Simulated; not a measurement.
Computed results, one entry a study.

## AlAu (Pm-3m): phonons and vibrational spectra

It takes space group Pm-3m (No. 221, cubic). The conventional cell has a = 3.147 Å, b = 3.147 Å, c = 3.147 Å, α = 90.00°, β = 90.00°, γ = 90.00°. Al has 8 Au at 2.73 Å nearest. Nearest to Au lie 8 Al at 2.73 Å. Farther neighbours are not listed.

```xyz
2
Lattice="3.1473 0.0000 0.0000 0.0000 3.1473 0.0000 0.0000 0.0000 3.1473" Properties=species:S:1:pos:R:3 pbc="T T T"
Al    0.0000    0.0000    0.0000
Au    1.5736    1.5736    1.5736
```

* method: DFT LDA, scalar-relativistic, plane waves, norm-conserving pseudopotentials
* program: unnamed code
* settings of one run: cutoff 1034.03 eV, 12×12×12 k-mesh, 4×4×4 q-mesh, Methfessel-Paxton occupations, smearing width 0.15 eV
* cost: 2 runs, 7.8 min in all on 4 threads of Arm Neoverse V1, shared host (the runs of this entry)
* notes: The program’s warnings: eigensolver not converged and vibrations at or below zero. With no gap, or one that is small against the smearing, the frequencies hang on the k mesh and the smearing, most of all near Kohn anomalies. Spin-orbit coupling is left out, which can matter for the heavy elements here. A phonon run warned that its eigensolver left some bands unconverged in a pass. These are harmonic frequencies at zero temperature: anharmonic shifts, linewidths and thermal expansion are left out.
* space group (within 0.01 Å): Pm-3m
* volume per atom: 15.6 Å³
* electronic character: no gap on this mesh
* highest optical mode at the zone centre (no LO-TO term): 159 cm⁻¹
* lowest optical zone-centre mode: 159 cm⁻¹
* lowest mode on the q mesh (acoustic modes at Γ apart): -46.7 cm⁻¹
* highest frequency on the path or at a solved wavevector: 287 cm⁻¹
* imaginary modes on the 4×4×4 q mesh: yes

Modes are clearly imaginary (beyond 10i cm⁻¹) at 1 of the 10 irreducible wavevectors, most at q = (0, -0.5, -0.5) (46.7i cm⁻¹), so this structure is not a minimum of the energy. The optical modes at Γ form one degenerate level at 159 cm⁻¹.

[Logs are printed without paths, hosts, clocks, repeated set-up lines and the standing remarks that a program may print on its own settings, such as how far it seeks lower states.]

[Hosts, paths, dates, database ids (printed as entryN), source tags and the programs' standing remarks are cut or masked in the printed files.]
